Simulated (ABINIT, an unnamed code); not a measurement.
# Excitons of MgH2O2 (C2): kernels and approximations, part 2 of 3

Aim: follow the lowest exciton of MgH2O2 (C2) as the mesh is refined.

ABINIT 10.8.3 and the unnamed code; LDA and many-body steps on it, plane waves. Known limits of the many-body steps: not at the basis limit; coarse k mesh; bindings not settled in the k mesh.

So far. Step 5 (Excitons): The lowest state lies at 5.424 eV, 1.442 eV under the direct gap. Step 6 (Triplet (no exchange term)): The lowest triplet lies at 5.368 eV; without spin-orbit coupling triplets are dark, so no spectrum is read.

## Step 7: Beyond Tamm-Dancoff

Level of this step: Bethe-Salpeter equation on LDA with a scissors shift, plane waves, norm-conserving pseudopotentials (ABINIT).

The input, run.abi:

```
acell 3*1.0 Angstrom
rprim 
  2.757685000000 -1.585117000000 -0.000000000000
  2.757685000000 1.585117000000 0.000000000000
  -0.421957000000 0.000000000000 4.872083000000
ntypat 3
znucl 12 1 8
natom 5
typat 1 2 2 3 3
xred 
  0.969525000000 0.030475000000 0.000000000000
  0.192992000000 0.412424000000 0.592471000000
  0.587576000000 0.807008000000 0.407529000000
  0.283862000000 0.341340000000 0.784642000000
  0.658660000000 0.716138000000 0.215358000000
pp_dirpath "pseudos"
pseudos "Mg.upf, H.upf, O.upf"
ecut 38
ngkpt 4 4 2
nshiftk 1
shiftk 0 0 0
kptopt 1
chksymbreak 0
istwfk *1
occopt 1
irdwfk 1
optdriver 99
bs_calctype 1
mbpt_sciss 2.898 eV
bs_loband 9
nband 14
bs_exchange_term 1
bs_coulomb_term 11
bs_coupling 1
bs_algorithm 1
bs_freq_mesh 0 11 0.1 eV
zcut 0.15 eV
ecuteps 4
ecutwfn 19
inclvkb 2
irdscr 1
indata_prefix "in"
outdata_prefix "out"
tmpdata_prefix "tmp"
```

The run is started by

```sh
$ OMP_NUM_THREADS=1 mpirun -n 4 abinit run.abi > log
```

Numbers of over 12 decimals in the logs are rounded to 6 here.

Output:

```text
.Version 10.8.3 of ABINIT. v10.8.2 released Aug 2026.

 Symmetries : space group C2 (#  5); Bravais mC (1-face-center monocl.)
[... echo of the input left out ...]
== DATASET  1 ==================================================================
-   mpi_nproc: 4, omp_nthreads: 1 (-1 if OMP is not activated)

--- !DatasetInfo
iteration_state: {dtset: 1, }
dimensions: {natom: 5, nkpt: 14, mband: 14, nsppol: 1, nspinor: 1, nspden: 1, mpw: 1148, }
cutoff_energies: {ecut:  19.0, pawecutdg:  -1.0, }
electrons: {nelect:   2.40000000E+01, charge:   0.00000000E+00, occopt:   1.00000000E+00, tsmear:   1.00000000E-02, }

 Exciton: Calculation of dielectric properties by solving the Bethe-Salpeter equation
 in frequency domain and reciprocal space on a transitions basis set.
 Based on a program developed by L. Reining, V. Olevano, F. Sottile,
 S. Albrecht, and G. Onida. Incorporated in ABINIT by M. Giantomassi.

.Using double precision arithmetic ; gwpc =  8

[... cell and pseudopotentials left out ...]
--------------------------------------------------------------------------------

 ==== K-mesh for the wavefunctions ====
 Number of points in the irreducible wedge :    14
[... list of points left out ...]
 Together with  2 symmetry operations and time-reversal symmetry
 yields    32 points in the full Brillouin Zone.

 ==== Q-mesh for the screening function ====
 Number of points in the irreducible wedge :    14
[... list of points left out ...]
 Together with  2 symmetry operations and time-reversal symmetry
 yields    32 points in the full Brillouin Zone.

 vcoul_init : cutoff-mode = AUXILIARY_FUNCTION
 q-points for optical limit:   1
     1)      0.000010    0.000020    0.000030
 setmesh: FFT mesh size selected  =    18x   18x   27
[...]
q = (  0.000000  0.825878  0.000000) [r.l.u.]
 q = (  0.000000  0.000000  1.465324) [r.l.u.]
 q = (  0.829399  0.829399 -0.126907) [r.l.u.]
 q = ( -0.476739  0.476739 -0.000000) [r.l.u.]
 q = (  0.000000  0.000000  1.465324) [r.l.u.]
 Number of electrons calculated from density =   23.9421; Expected =   24.0000
 average of density, n =  0.083294
 r_s =    1.4205
 omega_plasma =   27.8396 [eV]

. Writing resonant excitonic Hamiltonian on file out_BSR; file size=   0.00 [Gb].
. Writing coupling excitonic Hamiltonian on file out_BSC; file size=   0.00 [Gb].
. Direct diagonalization of the full excitonic Hamiltonian, Matrix size= 512
. Using LAPACK sequential version to solve FHv = ev with H positive definite.
 First excitonic eigenvalue:    5.42 [eV].
 Last  excitonic eigenvalue:   14.34 [eV].

 GW  direct gap       6.87  0.00 [eV]
 EXC direct gap       5.42  0.00 [eV]
 EXC binding energy   1.44  0.00 [eV]

 Excitonic eigenvalues up to the GW energy gap [eV]
257 (  5.42  0.00)
258 (  5.46  0.00)
259 (  5.90  0.00)
260 (  5.94  0.00)

 Macroscopic dielectric function:
 omega [eV] <KS_RPA_nlf>  <GW_RPA_nlf>  <BSE>
   0.0000   1.7990   0.0000   1.5702   0.0000   1.7101   0.0000
   0.1000   1.7992   0.0006   1.5702   0.0002   1.7103   0.0004
   0.2000   1.7998   0.0011   1.5704   0.0003   1.7106   0.0008
[...]
0.8000   1.8114   0.0048   1.5738   0.0014   1.7183   0.0031
   0.9000   1.8148   0.0055   1.5748   0.0015   1.7205   0.0035

 Writing KS-RPA macroscopic dielectric function without local fields to file: out_RPA_NLF_MDF
 Writing GW-RPA macroscopic dielectric function without local fields to file: out_GW_NLF_MDF
 Writing EXC Macroscopic dielectric function to file: out_EXC_MDF

== END DATASET(S) ==============================================================
================================================================================

 -outvars: echo values of variables after computation  --------
           etotal      0.0000000000E+00
            nband          14
             nkpt          14
          spgroup           5
 [... the other variables as echoed above ...]

 Calculation completed.
```

On 4 MPI ranks of Intel Xeon Platinum 8488C (Sapphire Rapids), shared host.

Numbers from this step:

| Property | Result |
| --- | --- |
| direct gap of the transition levels | 6.866 eV |
| transitions in the window | 256 |
| lowest state | 5.42 eV |
| binding of the lowest state below the direct gap | 1.446 eV |
| Coulomb term of one mesh cell | 1.419 eV |

The binding is 1.0 times the screened Coulomb term of one mesh cell (1.42 eV), so it is not shown settled.

The lowest state lies at 5.420 eV, 1.446 eV under the direct gap.

## Step 8: Dielectric constant by perturbation theory

This step: unnamed code; DFT, LDA, linear response to an electric field, plane waves, PAW.

ε∞ sets how strongly the crystal screens. Perturbation theory gives it with local fields and without a sum over empty bands.

The input, input.yaml:

```yaml
crystal:
  lattice:
    - [2.757685, -1.585117, 0.0]
    - [2.757685, 1.585117, 0.0]
    - [-0.421957, 0.0, 4.872083]
  atoms:
    - { symbol: Mg, position: [0.969525, 0.030475, 0.0] }
    - { symbol: H, position: [0.192992, 0.412424, 0.592471] }
    - { symbol: H, position: [0.587576, 0.807008, 0.407529] }
    - { symbol: O, position: [0.283862, 0.34134, 0.784642] }
    - { symbol: O, position: [0.65866, 0.716138, 0.215358] }
kpoints:
  mp_grid: { grid: [8, 8, 4] }
hamiltonian:
  xc: lda
scf:
  occupations: { method: fixed }
dielectric: {}
```

The run is started by

```sh
$ dft run input.yaml --threads 4 --pin off --max-ram 5529MiB --backend cpu --events-out ev --progress --plain --runs-dir out
```

Output:

```text
Engine: dft, x86_64-unknown-linux-gnu
Pseudopotentials: kind: paw
Pseudopotential: Mg, paw, valence charge 10, recommended cutoff 420 eV (normal), Mg.paw
Pseudopotential: H, paw, valence charge 1, recommended cutoff 420 eV (normal), H.paw
Pseudopotential: O, paw, valence charge 6, recommended cutoff 420 eV (normal), O.paw
Functional definition: SPW92
  exchange = slater_x
  correlation = pw_c
[...]
site 2:
[...]
site 3:
[...]
-0.04117   -0.07066   -1.35559
    site 4:
        -1.41127    0.00372   -0.04575
         0.01050   -1.49285    0.01576
        -0.04117    0.07066   -1.35559
  Z* charge neutrality: 2.363e-3 e pre-enforcement
  solved inside a basis spanned on kpoints, on 8×8×4 k-points, its susceptibility summed on 12×12×6: ε∞ is read to err by 6.0e-3, Z* by 1.2e-2 e (field_mesh: kpoints solves on kpoints); Z* is corrected for what the basis lacks
[key lines of the parts left out:]
SCF converged after 8 iterations
Free energy (F): -3047.175720 eV
Fermi energy:    2.442756 eV
```

It took 14 s on 4 threads; peak memory 0.7 GiB.

The field response gives a mean ε∞ of 2.66, which the model screening below takes as its input.

## Step 9: Model screening

This step: ABINIT 10.8.3; Bethe-Salpeter equation on LDA with a scissors shift, plane waves, norm-conserving pseudopotentials.

run.abi: that of step 7 with these lines changed.

```diff
@@ -29,9 +29,9 @@
 mbpt_sciss 2.898 eV
-bs_loband 9
+bs_loband 8
 nband 14
 bs_exchange_term 1
-bs_coulomb_term 11
-bs_coupling 1
-bs_algorithm 1
-bs_freq_mesh 0 11 0.1 eV
+bs_coulomb_term 21
+bs_coupling 0
+bs_algorithm 2
+bs_freq_mesh 0 13 0.1 eV
 zcut 0.15 eV
@@ -40,3 +40,6 @@
 inclvkb 2
-irdscr 1
+mdf_epsinf 2.66
+irdden 1
+bs_haydock_niter 300
+bs_haydock_tol -0.02 0
 indata_prefix "in"
```

The run is started by

```sh
$ OMP_NUM_THREADS=1 mpirun -n 4 abinit run.abi > log
```

Output:

```text
.Version 10.8.3 of ABINIT. v10.8.2 released Aug 2026.

 Symmetries : space group C2 (#  5); Bravais mC (1-face-center monocl.)
[... echo of the input left out ...]
== DATASET  1 ==================================================================
-   mpi_nproc: 4, omp_nthreads: 1 (-1 if OMP is not activated)

--- !DatasetInfo
iteration_state: {dtset: 1, }
dimensions: {natom: 5, nkpt: 14, mband: 14, nsppol: 1, nspinor: 1, nspden: 1, mpw: 1148, }
cutoff_energies: {ecut:  19.0, pawecutdg:  -1.0, }
[...]
0.1000   1.9229   0.0006   1.6673   0.0002   1.8314   0.0004
   0.2000   1.9235   0.0012   1.6674   0.0004   1.8318   0.0008
[...]
0.8000   1.9359   0.0051   1.6712   0.0015   1.8399   0.0033
   0.9000   1.9395   0.0058   1.6722   0.0017   1.8423   0.0038

== END DATASET(S) ==============================================================
================================================================================

 -outvars: echo values of variables after computation  --------
           etotal      0.0000000000E+00
            nband          14
             nkpt          14
          spgroup           5
 [... the other variables as echoed above ...]

 Calculation completed.
```

This step gave:

```yaml
direct_gap_of_the_transition_levels: 6.866 eV
transitions_in_the_window: 320
coulomb_term_of_one_mesh_cell: 1.386 eV
```

The ε₂ has structure finer than the step of the table below, so its rows give means over 0.5 eV, whole bins alone (the curve runs from 0 to 13 eV). Peaks (eV: height): BSE 5.50: 3.14, 7.20: 2.97, 8.70: 1.44, 9.40: 1.76, 10.50: 2.70, 12.20: 1.72; no electron-hole interaction 6.90: 1.73, 8.90: 2.03, 10.10: 1.53, 10.50: 1.47, 12.50: 2.64; Kohn-Sham, no shift 4.00: 1.73, 6.00: 2.03, 7.20: 1.53, 7.60: 1.47, 9.60: 2.64, 10.80: 2.42, 11.70: 1.33.

Mean over the three Cartesian directions of q; broadening 0.15 eV; transition window only. Limits: finite bands, cutoff and mesh; coarse k mesh; exciton not shown settled in the k mesh. ε₂ against photon energy; means over each step:

```csv
photon energy (eV),BSE,no electron-hole interaction,"Kohn-Sham, no shift"
0.5,0.00201,9.1e-4,0.00306
1.0,0.00416,0.00187,0.00649
1.5,0.00661,0.00290,0.0108
2.0,0.00965,0.00404,0.0172
2.5,0.0137,0.00538,0.0287
3.0,0.0196,0.00698,0.0578
3.5,0.0292,0.00903,0.227
4.0,0.0483,0.0118,1.09
4.5,0.0999,0.0158,0.301
5.0,0.420,0.0223,0.145
5.5,1.99,0.0353,0.385
6.0,0.529,0.0726,1.50
6.5,0.282,0.373,0.696
7.0,1.46,1.01,0.996
7.5,1.20,0.244,1.34
8.0,0.553,0.153,1.27
8.5,0.944,0.595,1.46
9.0,1.14,1.41,1.80
9.5,1.57,0.703,2.20
10.0,1.16,1.10,1.83
10.5,2.18,1.36,1.79
11.0,1.44,1.23,1.95
11.5,1.42,1.61,1.05
12.0,1.54,1.78,1.01
12.5,1.37,2.30,0.608
```

## Step 10: Empty states on the mesh, 6×6×4 mesh, 29 bands

This step: DFT, LDA, plane waves, norm-conserving pseudopotentials.

run.abi: that of step 9 with these lines changed.

```diff
@@ -18,28 +18,15 @@
 ecut 38
-ngkpt 4 4 2
+ngkpt 6 6 4
 nshiftk 1
-shiftk 0 0 0
-kptopt 1
+shiftk 0.11 0.21 0.31
+kptopt 3
 chksymbreak 0
+iscf -2
+irdden 1
 istwfk *1
-occopt 1
-irdwfk 1
-optdriver 99
-bs_calctype 1
-mbpt_sciss 2.898 eV
-bs_loband 8
-nband 14
-bs_exchange_term 1
-bs_coulomb_term 21
-bs_coupling 0
-bs_algorithm 2
-bs_freq_mesh 0 13 0.1 eV
-zcut 0.15 eV
-ecuteps 4
-ecutwfn 19
-inclvkb 2
-mdf_epsinf 2.66
-irdden 1
-bs_haydock_niter 300
-bs_haydock_tol -0.02 0
+nband 29
+nbdbuf 4
+tolwfr 1e-09
+nstep 60
+prtvol 0
 indata_prefix "in"
```

Output:

```text
.Version 10.8.3 of ABINIT. v10.8.2 released Aug 2026.

 Symmetries : space group C2 (#  5); Bravais mC (1-face-center monocl.)
[... echo of the input left out ...]
== DATASET  1 ==================================================================
-   mpi_nproc: 4, omp_nthreads: 1 (-1 if OMP is not activated)

--- !DatasetInfo
iteration_state: {dtset: 1, }
dimensions: {natom: 5, nkpt: 144, mband: 29, nsppol: 1, nspinor: 1, nspden: 1, mpw: 3242, }
cutoff_energies: {ecut:  38.0, pawecutdg:  -1.0, }
[...]
-0.01043   -0.00894    0.00782    0.00984    0.16085    0.32122    0.43529    0.54071
   0.59131    0.61292    0.62852    0.64937    0.67415    0.73144    0.76011    0.79732
   0.81081    0.84554    0.89763    0.90641    0.95288
 prteigrs : prtvol=0 or 1, do not print more k-points.

== END DATASET(S) ==============================================================
================================================================================

 -outvars: echo values of variables after computation  --------
            nband          29
             nkpt         144
          spgroup           5
 [... the other variables as echoed above ...]

 Calculation completed.
```

Hardware: 4 MPI ranks.

This step gave:

- gap: 4.109 eV
- k of the valence top: 0.0183, 0.035, 0.0775
- k of the conduction bottom: 0.0183, 0.035, 0.0775
- least direct gap: 4.109 eV
- k points computed: 144
- lowest point of the top converged band, above the valence top: 21.80 eV

On this mesh the gap is 4.109 eV.

## Step 11: Denser, shifted k mesh (6×6×4)

This step: Bethe-Salpeter equation on LDA with a scissors shift, plane waves, norm-conserving pseudopotentials.

run.abi: that of step 10 with these lines changed.

```diff
@@ -23,10 +23,23 @@
 chksymbreak 0
-iscf -2
+istwfk *1
+occopt 1
+irdwfk 1
+optdriver 99
+bs_calctype 1
+mbpt_sciss 2.898 eV
+bs_loband 7
+nband 14
+bs_exchange_term 1
+bs_coulomb_term 21
+bs_coupling 0
+bs_algorithm 2
+bs_freq_mesh 0 13 0.1 eV
+zcut 0.15 eV
+ecuteps 3
+ecutwfn 19
+inclvkb 2
+mdf_epsinf 2.66
 irdden 1
-istwfk *1
-nband 29
-nbdbuf 4
-tolwfr 1e-09
-nstep 60
-prtvol 0
+bs_haydock_niter 300
+bs_haydock_tol -0.02 0
 indata_prefix "in"
```

Output:

```text
.Version 10.8.3 of ABINIT. v10.8.2 released Aug 2026.

 Symmetries : space group C2 (#  5); Bravais mC (1-face-center monocl.)
[... echo of the input left out ...]
== DATASET  1 ==================================================================
-   mpi_nproc: 4, omp_nthreads: 1 (-1 if OMP is not activated)

--- !DatasetInfo
iteration_state: {dtset: 1, }
dimensions: {natom: 5, nkpt: 144, mband: 14, nsppol: 1, nspinor: 1, nspden: 1, mpw: 1149, }
cutoff_energies: {ecut:  19.0, pawecutdg:  -1.0, }
[...]
0.1000   1.9259   0.0005   1.6826   0.0002   1.8630   0.0004
   0.2000   1.9264   0.0010   1.6828   0.0003   1.8634   0.0008
[...]
0.8000   1.9366   0.0041   1.6862   0.0014   1.8712   0.0032
   0.9000   1.9395   0.0047   1.6872   0.0016   1.8734   0.0036

== END DATASET(S) ==============================================================
================================================================================

 -outvars: echo values of variables after computation  --------
           etotal      0.0000000000E+00
            nband          14
             nkpt         144
          spgroup           5
 [... the other variables as echoed above ...]

 Calculation completed.
```

Numbers from this step:

```
direct gap of the transition levels : 7.007 eV
transitions in the window           : 1728
Coulomb term of one mesh cell       : 0.8394 eV
```

The ε₂ has structure finer than the step of the table below, so its rows give means over 0.5 eV, whole bins alone (the curve runs from 0 to 13 eV). Peaks (eV: height): BSE 6.00: 3.45, 6.70: 1.69, 10.10: 2.19; no electron-hole interaction 9.80: 1.17; Kohn-Sham, no shift 6.90: 1.17, 10.10: 2.09.

Mean over the three Cartesian directions of q; broadening 0.15 eV; transition window only. Limits: finite bands, cutoff and mesh; exciton not shown settled in the k mesh. ε₂ against photon energy; means over each step:

```csv
photon energy (eV),BSE,no electron-hole interaction,"Kohn-Sham, no shift"
0.5,0.00191,8.4e-4,0.00252
1.0,0.00396,0.00172,0.00524
1.5,0.00624,0.00267,0.00848
2.0,0.00897,0.00370,0.0127
2.5,0.0124,0.00485,0.0191
3.0,0.0172,0.00621,0.0307
3.5,0.0242,0.00788,0.0646
4.0,0.0358,0.01000,0.320
4.5,0.0584,0.0128,0.447
5.0,0.118,0.0170,0.642
5.5,0.451,0.0236,0.868
6.0,2.26,0.0370,0.846
6.5,1.42,0.0851,1.04
7.0,1.18,0.396,1.08
7.5,0.686,0.446,0.947
8.0,0.790,0.726,1.33
8.5,0.900,0.848,1.63
9.0,1.11,0.875,1.70
9.5,1.38,1.09,1.71
10.0,1.96,1.05,2.01
10.5,1.76,0.973,1.90
11.0,1.42,1.45,1.75
11.5,1.39,1.64,1.37
12.0,1.38,1.67,0.972
12.5,1.19,1.77,0.815
```

## Step 12: Empty states on the mesh, 8×8×4 mesh, 29 bands

This step: DFT, LDA, plane waves, norm-conserving pseudopotentials.

run.abi: that of step 11 with these lines changed.

```diff
@@ -18,3 +18,3 @@
 ecut 38
-ngkpt 6 6 4
+ngkpt 8 8 4
 nshiftk 1
@@ -23,23 +23,10 @@
 chksymbreak 0
+iscf -2
+irdden 1
 istwfk *1
-occopt 1
-irdwfk 1
-optdriver 99
-bs_calctype 1
-mbpt_sciss 2.898 eV
-bs_loband 7
-nband 14
-bs_exchange_term 1
-bs_coulomb_term 21
-bs_coupling 0
-bs_algorithm 2
-bs_freq_mesh 0 13 0.1 eV
-zcut 0.15 eV
-ecuteps 3
-ecutwfn 19
-inclvkb 2
-mdf_epsinf 2.66
-irdden 1
-bs_haydock_niter 300
-bs_haydock_tol -0.02 0
+nband 29
+nbdbuf 4
+tolwfr 1e-09
+nstep 60
+prtvol 0
 indata_prefix "in"
```

Output:

```text
.Version 10.8.3 of ABINIT. v10.8.2 released Aug 2026.

 Symmetries : space group C2 (#  5); Bravais mC (1-face-center monocl.)
[... echo of the input left out ...]
== DATASET  1 ==================================================================
-   mpi_nproc: 4, omp_nthreads: 1 (-1 if OMP is not activated)

--- !DatasetInfo
iteration_state: {dtset: 1, }
dimensions: {natom: 5, nkpt: 256, mband: 29, nsppol: 1, nspinor: 1, nspden: 1, mpw: 3239, }
cutoff_energies: {ecut:  38.0, pawecutdg:  -1.0, }
[...]
-0.01005   -0.00881    0.00835    0.00988    0.16010    0.32075    0.43531    0.54193
   0.59231    0.61328    0.62764    0.64968    0.67418    0.73455    0.75774    0.79620
   0.81159    0.84410    0.89574    0.90591    0.95285
 prteigrs : prtvol=0 or 1, do not print more k-points.

== END DATASET(S) ==============================================================
================================================================================

 -outvars: echo values of variables after computation  --------
            nband          29
             nkpt         256
          spgroup           5
 [... the other variables as echoed above ...]

 Calculation completed.
```

This step gave:

- gap: 4.088 eV
- k of the valence top: 0.0138, 0.0263, 0.0775
- k of the conduction bottom: 0.0138, 0.0263, 0.0775
- least direct gap: 4.088 eV
- k points computed: 256
- lowest point of the top converged band, above the valence top: 21.82 eV

On this mesh the gap is 4.088 eV.

(Part 2 of 3 ends here.)

[Paths, hosts, dates, memory and timing lines, banners, echoed tables and standing remarks are left out of the program output.]

[Logs are printed without paths, hosts, clocks, repeated set-up lines and the standing remarks that a program may print on its own settings, such as how far it seeks lower states.]

[Runs of the session that timed out or met a known fault of the program may be left out.]

[Hosts, paths, dates, database ids (printed as entryN), source tags and the programs' standing remarks are cut or masked in the printed files.]

[G0W0 gaps are taken among the corrected bands and points alone; a level outside them can change the order at an edge.]

[Where the unnamed code stands beside ABINIT at settings called matched, ABINIT's density can come from a denser mesh and the files from another edition; pairs whose starting gaps differed by over 0.03 eV were left out, so agreement reads better than it is.]
